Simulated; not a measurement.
## The false plateau in GW convergence: Bi2Te2PbS2 (R-3m)

Can the band sum of G0W0 be converged at a fixed screening cutoff? A test on Bi2Te2PbS2 (R-3m).

Main program and level: unnamed code; G0W0 on PBE, plane waves, PAW; PAW set soft_1.

Most raw output is cut from this account.

## 1. Starting point

It takes space group R-3m (No. 166, trigonal). The conventional cell has a = 4.270 Å, b = 4.270 Å, c = 40.413 Å, α = 90.00°, β = 90.00°, γ = 120.00°. Bi has 3 S at 3.02 Å and 3 Te at 3.04 Å nearest. Nearest to Te lie 3 Bi at 3.04 Å. Pb has 6 S at 2.99 Å nearest. Nearest to S lie 3 Pb at 2.99 Å and 3 Bi at 3.02 Å. Farther neighbours and most contacts between anions are not listed.

The cell and positions come from the Crystallography Open Database and are kept as given unless a step says otherwise. Spin-orbit coupling is left out unless a step names it.

## 2. 170 empty bands, screening to 50 eV

G0W0 replaces the xc potential by the self-energy, built once from these orbitals. Only a window of levels is corrected, while the sums run over the empty bands that the input names. This step takes PAW set soft_1 files.

input.yaml

```yaml
crystal:
  lattice:
    - [2.13505, 1.2326716922, 13.4709566667]
    - [-2.13505, 1.2326716922, 13.4709566667]
    - [0.0, -2.4653433845, 13.4709566667]
  atoms:
    - { symbol: Bi, position: [0.58139, 0.58139, 0.58139] }
    - { symbol: Bi, position: [0.41861, 0.41861, 0.41861] }
    - { symbol: Te, position: [0.87066, 0.87066, 0.87066] }
    - { symbol: Te, position: [0.12934, 0.12934, 0.12934] }
    - { symbol: Pb, position: [0.0, 0.0, 0.0] }
    - { symbol: S, position: [0.29134, 0.29134, 0.29134] }
    - { symbol: S, position: [0.70866, 0.70866, 0.70866] }
kpoints:
  mp_grid: { grid: [4, 4, 4] }
hamiltonian:
  xc: pbe
  pseudopotentials: { kind: paw, paw: { folder: soft_1 } }
scf:
  occupations: { method: fixed }
gw:
  n_empty_bands: 170
  ecut_chi: 50
  qp_bands: [v2, c2]
  qp_kpoints: band_edges
  screening: { model: contour_deformation }
```

Launch:

```
$ dft run input.yaml --threads 2 --pin off --max-ram 92160MiB --backend cuda --events-out ev --progress --plain --runs-dir out --devices 1 --max-vram 13GiB
```

Elapsed: 31 s, on 1 × NVIDIA H100 80GB HBM3 (shared by 6 runs) with 2 threads of AMD EPYC 7R13 (Zen 3), shared host; peak memory 1.5 GiB; 50 s of CPU time.

Numbers from this step:

```yaml
bands_summed: 214
rpa_eps_infinity_on_this_mesh_eigenvalues: 20.23, 20.23, 29.98
plane_waves_in_the_screening_matrix: 189
q_points_in_the_mesh: 64
g0w0_gap_on_the_mesh: 0.5297 eV
k_of_the_valence_top: -0.5, -0.5, -0.5
k_of_the_conduction_bottom: -0.5, -0.5, -0.5
starting_gap_on_the_mesh: 0.3393 eV
z_at_the_valence_top: 0.7770
z_at_the_conduction_bottom: 0.7973
least_direct_g0w0_gap_on_the_computed_points: 0.5297 eV
```

The gap on the mesh goes from 0.34 eV to 0.53 eV, a correction of +0.19 eV. The program marks an edge row as in doubt. Between the two edge states, bare exchange in place of the xc potential would open the gap by 3.00 eV, and correlation takes back 2.81 eV.

## 3. 887 empty bands, screening to 50 eV

input.yaml: that of step 2 with these lines changed.

```diff
@@ -21,3 +21,3 @@
 gw:
-  n_empty_bands: 170
+  n_empty_bands: 887
   ecut_chi: 50
```

It took 3.3 min on 1 × NVIDIA H100 80GB HBM3 (shared by 6 runs) with 2 threads; peak memory 2.6 GiB.

This step gave:

```yaml
bands_summed: 931
rpa_eps_infinity_on_this_mesh_eigenvalues: 20.27, 20.27, 30.03
plane_waves_in_the_screening_matrix: 189
g0w0_gap_on_the_mesh: 0.4705 eV
k_of_the_valence_top: -0.5, -0.5, -0.5
k_of_the_conduction_bottom: -0.5, -0.5, -0.5
starting_gap_on_the_mesh: 0.3393 eV
least_direct_g0w0_gap_on_the_computed_points: 0.4705 eV
```

Against the run with 4×4×4 mesh, 170 empty bands, screening to 50 eV, PAW set soft_1 files, the gap moves by −0.06 eV.

## 4. 483 empty bands, screening to 100 eV

Bands and screening cutoff are moved together, since each hides the error of the other.

input.yaml: that of step 3 with these lines changed.

```diff
@@ -21,4 +21,4 @@
 gw:
-  n_empty_bands: 887
-  ecut_chi: 50
+  n_empty_bands: 483
+  ecut_chi: 100
   qp_bands: [v2, c2]
```

It took 80 s on 1 × NVIDIA H100 80GB HBM3 (shared by 6 runs) with 2 threads; peak memory 2.3 GiB; 2.2 min of CPU time.

The G0W0 gap on the mesh is 0.579 eV.

## 5. 2509 empty bands, screening to 100 eV

input.yaml: that of step 4 with these lines changed.

```diff
@@ -21,3 +21,3 @@
 gw:
-  n_empty_bands: 483
+  n_empty_bands: 2509
   ecut_chi: 100
```

The job ended after 8.5 min (1 × NVIDIA H100 80GB HBM3 (shared by 6 runs) with 2 threads; peak memory 7.7 GiB).

The G0W0 gap on the mesh is 0.631 eV.

## 6. 170 empty bands, screening to 150 eV

input.yaml: that of step 5 with these lines changed.

```diff
@@ -21,4 +21,4 @@
 gw:
-  n_empty_bands: 2509
-  ecut_chi: 100
+  n_empty_bands: 170
+  ecut_chi: 150
   qp_bands: [v2, c2]
```

Elapsed: 64 s, on 1 × NVIDIA H100 80GB HBM3 (shared by 6 runs) with 2 threads; peak memory 2.9 GiB; 1.7 min of CPU time.

The G0W0 gap on the mesh is 0.540 eV.

## 7. 887 empty bands, screening to 150 eV

input.yaml: that of step 6 with these lines changed.

```diff
@@ -21,3 +21,3 @@
 gw:
-  n_empty_bands: 170
+  n_empty_bands: 887
   ecut_chi: 150
```

It took 2 min on 1 × NVIDIA H100 80GB HBM3 (shared by 6 runs) with 2 threads; peak memory 3.9 GiB; 3.5 min of CPU time.

The G0W0 gap on the mesh is 0.632 eV.

## 8. 1576 empty bands, screening to 220 eV

input.yaml: that of step 7 with these lines changed.

```diff
@@ -21,4 +21,4 @@
 gw:
-  n_empty_bands: 887
-  ecut_chi: 150
+  n_empty_bands: 1576
+  ecut_chi: 220
   qp_bands: [v2, c2]
```

Wall time 4.3 min (1 × NVIDIA H100 80GB HBM3 (shared by 6 runs) with 2 threads); peak memory 8 GiB.

The G0W0 gap on the mesh is 0.643 eV.

## 9. 483 empty bands, screening to 300 eV

input.yaml: that of step 8 with these lines changed.

```diff
@@ -21,4 +21,4 @@
 gw:
-  n_empty_bands: 1576
-  ecut_chi: 220
+  n_empty_bands: 483
+  ecut_chi: 300
   qp_bands: [v2, c2]
```

Wall time 2.5 min (1 × NVIDIA H100 80GB HBM3 (shared by 6 runs) with 2 threads); peak memory 14 GiB; 4.3 min of CPU time.

The G0W0 gap on the mesh is 0.671 eV.

## 10. The grid

Start PBE, 4×4×4 mesh. Times are wall times on 1 × NVIDIA H100 80GB HBM3 (shared by 6 runs) with 2 threads of AMD EPYC 7R13 (Zen 3), shared host, good to a factor of about two.

| cutoff (eV) | plane waves at q = 0 | bands summed | gap (eV) | Σc valence (eV) | Σc conduction (eV) | time |
| --- | --- | --- | --- | --- | --- | --- |
| 50 | 189 | 214 | 0.530 | 0.51 | -2.30 | 31 s |
| 50 | 189 | 931 | 0.470 | 0.26 | -2.62 | 3.3 min |
| 100 | 483 | 527 | 0.579 | 0.08 | -2.68 | 80 s |
| 100 | 483 | 2553 | 0.631 | -0.08 | -2.79 | 8.5 min |
| 150 | 897 | 214 | 0.540 | 0.42 | -2.39 | 64 s |
| 150 | 897 | 931 | 0.632 | -0.09 | -2.80 | 2 min |
| 220 | 1569 | 1620 | 0.643 | -0.17 | -2.87 | 4.3 min |
| 300 | 2487 | 527 | 0.671 | -0.03 | -2.70 | 2.5 min |

## 11. Results

```
214 bands, 50 eV                   : 0.530 eV
931 bands, 50 eV                   : 0.470 eV
527 bands, 100 eV                  : 0.579 eV
2553 bands, 100 eV                 : 0.631 eV
214 bands, 150 eV                  : 0.540 eV
931 bands, 150 eV                  : 0.632 eV
1620 bands, 220 eV                 : 0.643 eV
527 bands, 300 eV                  : 0.671 eV
estimated limit along the diagonal : 0.66 eV
mesh and start                     : 4×4×4, PBE
```

What this shows: At 50 eV, going from 214 to 931 bands moves the gap by −0.06 eV. At 100 eV, going from 527 to 2553 bands moves the gap by +0.05 eV. At 150 eV, going from 214 to 931 bands moves the gap by +0.09 eV. At 214 bands, raising the cutoff from 50 to 150 eV moves it by +0.01 eV. At 931 bands, raising the cutoff from 50 to 150 eV moves it by +0.16 eV. At 527 bands, raising the cutoff from 100 to 300 eV moves it by +0.09 eV. Along the diagonal, where both rise together, the two highest rungs point to 0.66 eV. Gaps are over the mesh's points; an edge off the mesh would be missed. A low cutoff hides what high bands add, so a band series at one cutoff can look settled before the gap is. Where an edge is built on 6p states of lead, bismuth or thallium, scalar-relativistic gaps usually stand too wide, by a few tenths to over one eV. With atoms this heavy and so narrow a gap, spin-orbit coupling can invert the bands. These scalar-relativistic gaps are then model values, not to be set against experiment, and a spin-orbit change taken from DFT can't simply be added. The program marks a band-edge row as in doubt, so the gap is less sure than its digits.

[Paths, hosts, dates, memory and timing lines, banners, echoed tables and standing remarks are left out of the program output.]

[Logs are printed without paths, hosts, clocks, repeated set-up lines and the standing remarks that a program may print on its own settings, such as how far it seeks lower states.]

[Runs of the session that timed out or met a known fault of the program may be left out.]

[Cells called generated may have been cut or substituted from an entry of the Crystallography Open Database or the Materials Project.]

[Hosts, paths, dates, database ids (printed as entryN), source tags and the programs' standing remarks are cut or masked in the printed files.]
